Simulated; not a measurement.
```
! title: Lattice dynamics of CSO (R3m)
! method: DFT PBEsol, scalar-relativistic, plane waves, norm-conserving pseudopotentials
! program: unnamed code
! settings: cutoff 1142.88 eV, 6×6×6 k-mesh, 2×2×2 q-mesh, fixed occupations
! cost: 1 run, 93 s in all on 4 threads of Arm Neoverse V2, shared host (the runs of this entry)
! notes: The program’s warnings: phonon interpolation lacks quadrupole term, rigid motions above zero and vibrations at or below zero. Molecules or layers are held here by dispersion, which a functional without a dispersion term lacks, so the volume and the soft modes are poorly fixed (LDA binds such crystals far too tightly, GGAs too loosely). The program warns that the interpolation holds no quadrupole term, so branches close to Γ can be off in this crystal. The q mesh stands for a supercell only 8.5 Å across, so branches between the solved wavevectors are rough. These are harmonic frequencies at zero temperature: [rest of the remark cut]
! space group (within 0.01 Å): R3m
! volume per atom: 24.3 Å³
! gap on the k-mesh: 4.86 eV
! highest optical mode at the zone centre (no LO-TO term): 2035 cm⁻¹
! lowest optical zone-centre mode: 64.8 cm⁻¹
! lowest mode on the q mesh (acoustic modes at Γ apart): 17.8 cm⁻¹
! highest frequency on the path or at a solved wavevector: 2106 cm⁻¹
! imaginary modes on the 2×2×2 q mesh: none
CELL_PARAMETERS angstrom
3.25032 1.87658 1.99049
-3.25032 1.87658 1.99049
0.00000 -3.75315 1.99049
ATOMIC_POSITIONS crystal
C 0.79884 0.79884 0.79884
S 0.53724 0.53724 0.53724
O 0.99411 0.99411 0.99411
```

[Logs are printed without paths, hosts, clocks, repeated set-up lines and the standing remarks that a program may print on its own settings, such as how far it seeks lower states.]

[Hosts, paths, dates, database ids (printed as entryN), source tags and the programs' standing remarks are cut or masked in the printed files.]
